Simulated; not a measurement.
In doubt: masses and optical values from hybrid runs of this build are listed as unsure (in some of the runs), which bears on the screening that GW takes from such a start.

BaZrO3 (Pm-3m), computed twice by G0W0.

The structure is cubic, space group Pm-3m (No. 221). Conventional cell: a = 4.191 Å, b = 4.191 Å, c = 4.191 Å, α = 90.00°, β = 90.00°, γ = 90.00°. Nearest to Ba lie 12 O at 2.96 Å. Zr has 6 O at 2.10 Å nearest. O has 2 Zr at 2.10 Å and 4 Ba at 2.96 Å nearest. Farther neighbours and most contacts between anions are not listed.

```yaml
crystal:
  lattice:
    - [4.19134, 0.00000, 0.00000]
    - [0.00000, 4.19134, 0.00000]
    - [0.00000, 0.00000, 4.19134]
  atoms:
    - { symbol: Ba, position: [0.00000, 0.00000, 0.00000] }
    - { symbol: Zr, position: [0.50000, 0.50000, 0.50000] }
    - { symbol: O, position: [0.00000, 0.50000, 0.50000] }
    - { symbol: O, position: [0.50000, 0.00000, 0.50000] }
    - { symbol: O, position: [0.50000, 0.50000, 0.00000] }
```

The cell and positions come from the Crystallography Open Database and are kept as given unless a step says otherwise. Spin-orbit coupling is left out unless a run names it. PAW set soft_2, made with PBE.

The first (start HSE06, 4×4×4 mesh, 219 empty bands, screening to 120 eV; 1 × NVIDIA H100 80GB HBM3 (shared by 3 runs) with 3 threads of AMD EPYC 7R13 (Zen 3), shared host) gave, on its mesh: starting gap 4.71 eV, G0W0 gap 5.19 eV, RPA ε∞ (mean) 3.78, 40 s.

Question: The second changes start from HSE06 to r2SCAN. What does it give?

It gave: starting gap 3.75 eV, G0W0 gap 4.80 eV, RPA ε∞ (mean) 4.25, 11 s. The G0W0 gap moves by −0.39 eV, −0.96 eV from the start and +0.57 eV from the correction. Σc changes by +0.26 eV at the valence top and −0.18 eV at the conduction bottom, and Σx − Vxc between them by +1.01 eV.

Limits: not at the basis limit; no spin-orbit coupling; coarse k mesh.

[Paths, hosts, dates, memory and timing lines, banners, echoed tables and standing remarks are left out of the program output.]

[Logs are printed without paths, hosts, clocks, repeated set-up lines and the standing remarks that a program may print on its own settings, such as how far it seeks lower states.]

[Runs of the session that timed out or met a known fault of the program may be left out.]

[Cells called generated may have been cut or substituted from an entry of the Crystallography Open Database or the Materials Project.]

[Hosts, paths, dates, database ids (printed as entryN), source tags and the programs' standing remarks are cut or masked in the printed files.]
